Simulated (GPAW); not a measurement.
## Cost against accuracy in the optics of SiC (Moissanite 3C)

Settings are changed, step by step, from a base run on SiC (Moissanite 3C).

Calculated with GPAW 26.7.0; DFT, LDA, plane-wave PAW (GPAW data sets), scalar-relativistic, RPA, optical limit.

**1. Set-up**

It takes space group F-43m (No. 216, cubic). Conventional cell: a = 4.358 Å, b = 4.358 Å, c = 4.358 Å, α = 90.00°, β = 90.00°, γ = 90.00°. Si has 4 C at 1.89 Å nearest. Nearest to C lie 4 Si at 1.89 Å. Farther neighbours are not listed.

Structure file:

```xyz
2
Lattice="0.0000 2.1790 2.1790 2.1790 0.0000 2.1790 2.1790 2.1790 0.0000" Properties=species:S:1:pos:R:3 pbc="T T T"
Si    0.0000    0.0000    0.0000
C     3.2685    3.2685    3.2685
```

**2. Bands for the response**

The response needs many more empty bands than the density does.

This step: DFT, LDA, plane-wave PAW (GPAW data sets), scalar-relativistic, bands at fixed density (GPAW 26.7.0).

nscf.py reads:

```python
from ase.dft.bandgap import bandgap
from gpaw import GPAW, FermiDirac

calc = GPAW('gs.gpw').fixed_density(kpts={'size': (14, 14, 14), 'gamma': True}, nbands=28, convergence={'bands': 22},
                                    occupations=FermiDirac(0.001), txt='nscf.txt')
print('gap (eV)', bandgap(calc, output=None)[0])
print('direct gap (eV)', bandgap(calc, direct=True, output=None)[0])
print('top band over the Fermi level (eV)', min(calc.get_eigenvalues(kpt=k)[21] for k in range(len(calc.get_ibz_k_points()))) - calc.get_fermi_level())
calc.write('full.gpw', mode='all')
```

Started as:

```bash
> OMP_NUM_THREADS=1 python nscf.py
```

Numbers of over 12 decimals in the logs are rounded to 6 here.

The program printed:

```text
Diagonalizing LCAO Hamiltonian
Converting LCAO to pw mode
convergence criteria:
- Maximum integral of absolute [eigenst]ate change: 4e-08 eV^2 / valence electron
maximum number of iterations: 150

SCF iterations
|iter     |      energy | eigst |  dens |
|iter:   1||             | +3.34 |       |
|iter:   2||             | +1.53 |       |
|iter:   3||             | -0.84 |       |
|iter:   4||             | -2.53 |       |
|iter:   5||             | -4.44 |       |
|iter:   6||             | -6.01 |       |
|iter:   7||             | -7.21 |       |
|iter:   8||             | -8.15c|       |
SCF steps: 8
  __  _  _
 | _ |_)|_||  |
 |__||  | ||/\| - 26.7.0

Versions:
  Python: 3.12.14
  ASE:    3.29.0
  Numpy:  2.5.5
  Scipy:  1.18.1
  Libxc:  7.0.0

Input parameters:
  mode=PW(ecut=500.0),
  convergence={'bands': 22},
  gpts=array([16, 16, 16]),
  kpts=MonkhorstPack(size=(14, 14, 14), gamma=True),
  maxiter=150,
  nbands=28,
  occupations=Occupations(name='fermi-dirac', width=0.001, fixmagmom=False),
  parallel={},
  xc=XC(name='LDA')

--- standard output ---
gap (eV) 1.313065
direct gap (eV) 4.508023
top band over the Fermi level (eV) 36.373684
```

Run time: 21 s. Hardware: 1 thread of Arm Neoverse V1, shared host; peak memory 0.16 GiB.

Numbers from this step:

* gap on the k-mesh: 1.313 eV
* direct gap on the mesh: 4.508 eV

**3. Dielectric function, RPA**

Local fields let the induced charge screen the field inside the cell, which as a rule lowers ε, most along directions where the density is uneven.

This step: DFT, LDA, plane-wave PAW (GPAW data sets), scalar-relativistic, RPA, optical limit (GPAW 26.7.0).

df.py reads:

```python
from gpaw.response.df import DielectricFunction

df = DielectricFunction('full.gpw', frequencies={'type': 'nonlinear', 'domega0': 0.03, 'omega2': 8},
                        ecut=50,
                        eta=0.15,
                        nbands=22,
                        txt='df.txt')
for direction in ['x']:
    df.get_dielectric_function(xc='RPA', direction=direction, filename=f'df_{direction}.csv')
```

Started as:

```bash
> OMP_NUM_THREADS=1 python df.py
```

The program printed:

```text
Using integrator: PointIntegrator
NonLinearFrequencyDescriptor(from 0.000 to 59.990 eV, 488 points)
Nonperiodic BCs:  [False False False]
Using integrator: PointIntegrator
NonLinearFrequencyDescriptor(from 0.000 to 59.990 eV, 488 points)
Nonperiodic BCs:  [False False False]

Calculating chi0 body with:
    Ground state adapter containing:
    Number of spins: 1
    Number of kpoints: 2744
    Number of irreducible kpoints: 104
    Number of completely occupied states: 4
    Number of partially occupied states: 4

    Linear response parametrization:
    q_c: [0.0, 0.0, 0.0]
[...]
Calculating chi0 optical extensions with:
    Ground state adapter containing:
    Number of spins: 1
    Number of kpoints: 2744
    Number of irreducible kpoints: 104
    Number of completely occupied states: 4
    Number of partially occupied states: 4

    Linear response parametrization:
    Number of frequency points: 488
    Planewave cutoff: 50.0
    Number of bands: 22
    Number of planewaves: 15
    Broadening (eta): 0.15
Integrating chi0 head and wings.

Symmetries of q_c:
    Direct symmetries (Uq -> q): 24
    Indirect symmetries (TUq -> q): 24
In total 48 allowed symmetries.

104 groups of equivalent kpoints. 96.209913% reduction.

Integral kind: spectral function wings
```

Elapsed: 3.9 s, on 1 thread; peak memory 0.2 GiB.

Read-outs, printed or worked out from the files:

- electronic dielectric constant ε∞, mean over x, y and z (by symmetry where fewer were run): 6.819
- main peak of Im epsilon, first axis: 6.742 eV

The Im ε, E ∥ x has structure finer than the step of the table below, so its rows give means over 0.5 eV, whole bins alone (the curve runs from 0 to 14.0 eV). Peaks (eV: height): 6.76: 22.2, 8.21: 14.4.

Values under the direct gap are tails of Lorentzian lines. Im ε, E ∥ x against photon energy; means over each step:

| photon energy (eV) | Im ε, E ∥ x |
| --- | --- |
| 0.5 | 0.0168 |
| 1.0 | 0.0349 |
| 1.5 | 0.0556 |
| 2.0 | 0.0812 |
| 2.5 | 0.115 |
| 3.0 | 0.165 |
| 3.5 | 0.249 |
| 4.0 | 0.440 |
| 4.5 | 1.40 |
| 5.0 | 3.25 |
| 5.5 | 6.41 |
| 6.0 | 9.82 |
| 6.5 | 17.0 |
| 7.0 | 17.5 |
| 7.5 | 9.35 |
| 8.0 | 11.9 |
| 8.5 | 11.2 |
| 9.0 | 8.22 |
| 9.5 | 6.64 |
| 10.0 | 6.39 |
| 10.5 | 5.11 |
| 11.0 | 3.45 |
| 11.5 | 2.56 |
| 12.0 | 2.69 |
| 12.5 | 2.86 |
| 13.0 | 1.99 |
| 13.5 | 1.82 |

**4. Scissors of 0.4 eV**

The gap is opened by hand; the transitions move up and the static response falls.

Changes to df.py since step 3:

```diff
@@ -6,2 +6,3 @@
                         nbands=22,
+                        eshift=0.4,
                         txt='df.txt')
```

Started as:

```bash
> OMP_NUM_THREADS=1 python df.py
```

The program printed:

```text
Using integrator: PointIntegrator
NonLinearFrequencyDescriptor(from 0.000 to 59.990 eV, 488 points)
Nonperiodic BCs:  [False False False]
Using integrator: PointIntegrator
NonLinearFrequencyDescriptor(from 0.000 to 59.990 eV, 488 points)
Nonperiodic BCs:  [False False False]

Calculating chi0 body with:
    Ground state adapter containing:
    Number of spins: 1
    Number of kpoints: 2744
    Number of irreducible kpoints: 104
    Number of completely occupied states: 4
    Number of partially occupied states: 4

    Linear response parametrization:
    q_c: [0.0, 0.0, 0.0]
[...]
Calculating chi0 optical extensions with:
    Ground state adapter containing:
    Number of spins: 1
    Number of kpoints: 2744
    Number of irreducible kpoints: 104
    Number of completely occupied states: 4
    Number of partially occupied states: 4

    Linear response parametrization:
    Number of frequency points: 488
    Planewave cutoff: 50.0
    Number of bands: 22
    Number of planewaves: 15
    Broadening (eta): 0.15
Integrating chi0 head and wings.

Symmetries of q_c:
    Direct symmetries (Uq -> q): 24
    Indirect symmetries (TUq -> q): 24
In total 48 allowed symmetries.

104 groups of equivalent kpoints. 96.209913% reduction.

Integral kind: spectral function wings
```

The job ended after 3.9 s (1 thread; peak memory 0.2 GiB).

This step gave:

| Property | Result |
| --- | --- |
| electronic dielectric constant ε∞, mean over x, y and z (by symmetry where fewer were run) | 6.530 |
| main peak of Im epsilon, first axis | 7.144 eV |

The runs together. Im ε against photon energy; read off at these points:

| photon energy (eV) | base run | scissors of 0.4 eV |
| --- | --- | --- |
| 0.000 | 0 | 0 |
| 0.250 | 0.00831 | 0.00700 |
| 0.500 | 0.0168 | 0.0141 |
| 0.750 | 0.0255 | 0.0214 |
| 1.000 | 0.0347 | 0.0291 |
| 1.250 | 0.0446 | 0.0372 |
| 1.500 | 0.0554 | 0.0460 |
| 1.750 | 0.0674 | 0.0556 |
| 2.000 | 0.0809 | 0.0662 |
| 2.250 | 0.0964 | 0.0783 |
| 2.500 | 0.115 | 0.0921 |
| 2.750 | 0.137 | 0.108 |
| 3.000 | 0.164 | 0.128 |
| 3.250 | 0.199 | 0.151 |
| 3.500 | 0.246 | 0.181 |
| 3.750 | 0.313 | 0.220 |
| 4.000 | 0.421 | 0.273 |
| 4.250 | 0.647 | 0.352 |
| 4.500 | 1.34 | 0.492 |
| 4.750 | 2.41 | 0.841 |
| 5.000 | 3.20 | 1.77 |
| 5.250 | 4.43 | 2.64 |
| 5.500 | 6.66 | 3.61 |
| 5.750 | 7.81 | 5.02 |
| 6.000 | 9.46 | 7.51 |
| 6.250 | 12.8 | 7.99 |
| 6.500 | 16.3 | 11.1 |
| 6.750 | 22.2 | 13.7 |
| 7.000 | 18.7 | 19.3 |
| 7.153 | 13.1 | 22.3 |
| 7.250 | 10.3 | 21.0 |
| 7.500 | 9.06 | 15.4 |
| 7.750 | 9.83 | 9.21 |
| 8.000 | 11.4 | 9.25 |
| 8.208 | 14.4 | 10.1 |
| 8.250 | 14.3 | 10.4 |
| 8.500 | 11.4 | 12.9 |
| 8.641 | 8.86 | 14.4 |
| 8.750 | 7.87 | 13.6 |
| 9.000 | 8.53 | 9.54 |
| 9.250 | 7.92 | 7.77 |
| 9.500 | 6.59 | 8.69 |
| 9.750 | 5.81 | 7.31 |
| 10.000 | 6.78 | 6.09 |
| 10.250 | 5.63 | 6.19 |
| 10.500 | 5.14 | 6.76 |
| 10.750 | 4.71 | 5.10 |
| 11.000 | 3.21 | 5.16 |
| 11.250 | 2.90 | 4.00 |
| 11.500 | 2.57 | 3.03 |
| 11.750 | 2.29 | 2.75 |
| 12.000 | 2.65 | 2.45 |
| 12.250 | 3.16 | 2.32 |
| 12.500 | 2.92 | 2.99 |
| 12.750 | 2.35 | 3.14 |
| 13.000 | 1.92 | 2.69 |
| 13.250 | 1.89 | 2.10 |
| 13.500 | 1.87 | 1.93 |
| 13.750 | 1.58 | 1.89 |

ε∞ goes from 6.82 to 6.53 and the main peak goes from 6.74 to 7.14 eV, at about the same cost with the bands' step included (this step alone took 3.9 s, against 3.9 s).

**5. Scissors of 0.8 eV**

Changes to df.py since step 4:

```diff
@@ -6,3 +6,3 @@
                         nbands=22,
-                        eshift=0.4,
+                        eshift=0.8,
                         txt='df.txt')
```

Started as:

```bash
> OMP_NUM_THREADS=1 python df.py
```

The program printed:

```text
Using integrator: PointIntegrator
NonLinearFrequencyDescriptor(from 0.000 to 59.990 eV, 488 points)
Nonperiodic BCs:  [False False False]
Using integrator: PointIntegrator
NonLinearFrequencyDescriptor(from 0.000 to 59.990 eV, 488 points)
Nonperiodic BCs:  [False False False]

Calculating chi0 body with:
    Ground state adapter containing:
    Number of spins: 1
    Number of kpoints: 2744
    Number of irreducible kpoints: 104
    Number of completely occupied states: 4
    Number of partially occupied states: 4

    Linear response parametrization:
    q_c: [0.0, 0.0, 0.0]
[...]
Calculating chi0 optical extensions with:
    Ground state adapter containing:
    Number of spins: 1
    Number of kpoints: 2744
    Number of irreducible kpoints: 104
    Number of completely occupied states: 4
    Number of partially occupied states: 4

    Linear response parametrization:
    Number of frequency points: 488
    Planewave cutoff: 50.0
    Number of bands: 22
    Number of planewaves: 15
    Broadening (eta): 0.15
Integrating chi0 head and wings.

Symmetries of q_c:
    Direct symmetries (Uq -> q): 24
    Indirect symmetries (TUq -> q): 24
In total 48 allowed symmetries.

104 groups of equivalent kpoints. 96.209913% reduction.

Integral kind: spectral function wings
```

It took 4 s on 1 thread; peak memory 0.2 GiB.

This step gave:

- electronic dielectric constant ε∞, mean over x, y and z (by symmetry where fewer were run): 6.270
- main peak of Im epsilon, first axis: 7.544 eV

The Im ε has structure finer than the step of the table below, so its rows give means over 0.5 eV, whole bins alone (the curve runs from 0 to 14.0 eV). Peaks (eV: height): base run 6.76: 22.2, 8.21: 14.4; scissors of 0.8 eV 7.55: 22.3, 9.02: 14.4.

The runs together. The Im ε by photon energy; means over each step:

| photon energy (eV) | base run | scissors of 0.8 eV |
| --- | --- | --- |
| 0.5 | 0.0168 | 0.0120 |
| 1.0 | 0.0349 | 0.0247 |
| 1.5 | 0.0556 | 0.0388 |
| 2.0 | 0.0812 | 0.0553 |
| 2.5 | 0.115 | 0.0758 |
| 3.0 | 0.165 | 0.103 |
| 3.5 | 0.249 | 0.141 |
| 4.0 | 0.440 | 0.200 |
| 4.5 | 1.40 | 0.309 |
| 5.0 | 3.25 | 0.652 |
| 5.5 | 6.41 | 2.12 |
| 6.0 | 9.82 | 4.23 |
| 6.5 | 17.0 | 7.62 |
| 7.0 | 17.5 | 12.1 |
| 7.5 | 9.35 | 19.9 |
| 8.0 | 11.9 | 12.9 |
| 8.5 | 11.2 | 9.77 |
| 9.0 | 8.22 | 13.1 |
| 9.5 | 6.64 | 9.00 |
| 10.0 | 6.39 | 8.03 |
| 10.5 | 5.11 | 6.20 |
| 11.0 | 3.45 | 6.00 |
| 11.5 | 2.56 | 4.65 |
| 12.0 | 2.69 | 2.95 |
| 12.5 | 2.86 | 2.42 |
| 13.0 | 1.99 | 3.01 |
| 13.5 | 1.82 | 2.48 |

ε∞ goes from 6.82 to 6.27 and the main peak goes from 6.74 to 7.54 eV, at about the same cost with the bands' step included (this step alone took 4 s, against 3.9 s).

**6. Scissors of 1.2 eV**

Changes to df.py since step 5:

```diff
@@ -6,3 +6,3 @@
                         nbands=22,
-                        eshift=0.8,
+                        eshift=1.2,
                         txt='df.txt')
```

Started as:

```bash
> OMP_NUM_THREADS=1 python df.py
```

The program printed:

```text
Using integrator: PointIntegrator
NonLinearFrequencyDescriptor(from 0.000 to 59.990 eV, 488 points)
Nonperiodic BCs:  [False False False]
Using integrator: PointIntegrator
NonLinearFrequencyDescriptor(from 0.000 to 59.990 eV, 488 points)
Nonperiodic BCs:  [False False False]

Calculating chi0 body with:
    Ground state adapter containing:
    Number of spins: 1
    Number of kpoints: 2744
    Number of irreducible kpoints: 104
    Number of completely occupied states: 4
    Number of partially occupied states: 4

    Linear response parametrization:
    q_c: [0.0, 0.0, 0.0]
[...]
Calculating chi0 optical extensions with:
    Ground state adapter containing:
    Number of spins: 1
    Number of kpoints: 2744
    Number of irreducible kpoints: 104
    Number of completely occupied states: 4
    Number of partially occupied states: 4

    Linear response parametrization:
    Number of frequency points: 488
    Planewave cutoff: 50.0
    Number of bands: 22
    Number of planewaves: 15
    Broadening (eta): 0.15
Integrating chi0 head and wings.

Symmetries of q_c:
    Direct symmetries (Uq -> q): 24
    Indirect symmetries (TUq -> q): 24
In total 48 allowed symmetries.

104 groups of equivalent kpoints. 96.209913% reduction.

Integral kind: spectral function wings
```

Wall time 3.9 s (1 thread); peak memory 0.2 GiB.

This step gave:

* electronic dielectric constant ε∞, mean over x, y and z (by symmetry where fewer were run): 6.034
* main peak of Im epsilon, first axis: 7.944 eV

The Im ε has structure finer than the step of the table below, so its rows give means over 0.5 eV, whole bins alone (the curve runs from 0 to 14.0 eV). Peaks (eV: height): base run 6.76: 22.2, 8.21: 14.4; scissors of 1.2 eV 7.97: 22.2, 9.42: 14.4.

The runs together. Im ε against photon energy; means over each step:

| photon energy (eV) | base run | scissors of 1.2 eV |
| --- | --- | --- |
| 0.5 | 0.0168 | 0.0103 |
| 1.0 | 0.0349 | 0.0211 |
| 1.5 | 0.0556 | 0.0330 |
| 2.0 | 0.0812 | 0.0467 |
| 2.5 | 0.115 | 0.0632 |
| 3.0 | 0.165 | 0.0842 |
| 3.5 | 0.249 | 0.112 |
| 4.0 | 0.440 | 0.153 |
| 4.5 | 1.40 | 0.219 |
| 5.0 | 3.25 | 0.347 |
| 5.5 | 6.41 | 0.839 |
| 6.0 | 9.82 | 2.49 |
| 6.5 | 17.0 | 4.93 |
| 7.0 | 17.5 | 8.20 |
| 7.5 | 9.35 | 13.5 |
| 8.0 | 11.9 | 20.3 |
| 8.5 | 11.2 | 11.0 |
| 9.0 | 8.22 | 10.3 |
| 9.5 | 6.64 | 13.1 |
| 10.0 | 6.39 | 8.44 |
| 10.5 | 5.11 | 7.65 |
| 11.0 | 3.45 | 6.25 |
| 11.5 | 2.56 | 5.69 |
| 12.0 | 2.69 | 4.28 |
| 12.5 | 2.86 | 2.83 |
| 13.0 | 1.99 | 2.44 |
| 13.5 | 1.82 | 3.06 |

ε∞ goes from 6.82 to 6.03 and the main peak goes from 6.74 to 7.94 eV, at about the same cost with the bands' step included (this step alone took 3.9 s, against 3.9 s).

**7. Scissors of 1.6 eV**

Changes to df.py since step 6:

```diff
@@ -6,3 +6,3 @@
                         nbands=22,
-                        eshift=1.2,
+                        eshift=1.6,
                         txt='df.txt')
```

Started as:

```bash
> OMP_NUM_THREADS=1 python df.py
```

The program printed:

```text
Using integrator: PointIntegrator
NonLinearFrequencyDescriptor(from 0.000 to 59.990 eV, 488 points)
Nonperiodic BCs:  [False False False]
Using integrator: PointIntegrator
NonLinearFrequencyDescriptor(from 0.000 to 59.990 eV, 488 points)
Nonperiodic BCs:  [False False False]

Calculating chi0 body with:
    Ground state adapter containing:
    Number of spins: 1
    Number of kpoints: 2744
    Number of irreducible kpoints: 104
    Number of completely occupied states: 4
    Number of partially occupied states: 4

    Linear response parametrization:
    q_c: [0.0, 0.0, 0.0]
[...]
Calculating chi0 optical extensions with:
    Ground state adapter containing:
    Number of spins: 1
    Number of kpoints: 2744
    Number of irreducible kpoints: 104
    Number of completely occupied states: 4
    Number of partially occupied states: 4

    Linear response parametrization:
    Number of frequency points: 488
    Planewave cutoff: 50.0
    Number of bands: 22
    Number of planewaves: 15
    Broadening (eta): 0.15
Integrating chi0 head and wings.

Symmetries of q_c:
    Direct symmetries (Uq -> q): 24
    Indirect symmetries (TUq -> q): 24
In total 48 allowed symmetries.

104 groups of equivalent kpoints. 96.209913% reduction.

Integral kind: spectral function wings
```

The job ended after 3.9 s (1 thread; peak memory 0.2 GiB).

Numbers from this step:

- electronic dielectric constant ε∞, mean over x, y and z (by symmetry where fewer were run): 5.820
- main peak of Im epsilon, first axis: 8.342 eV

[end of part 1 of 2]

[Machine, clock and banner lines and Python warnings are left out of the logs.]

[Logs are printed without paths, hosts, clocks, repeated set-up lines and the standing remarks that a program may print on its own settings, such as how far it seeks lower states.]

[Hosts, paths, dates, database ids (printed as entryN), source tags and the programs' standing remarks are cut or masked in the printed files.]
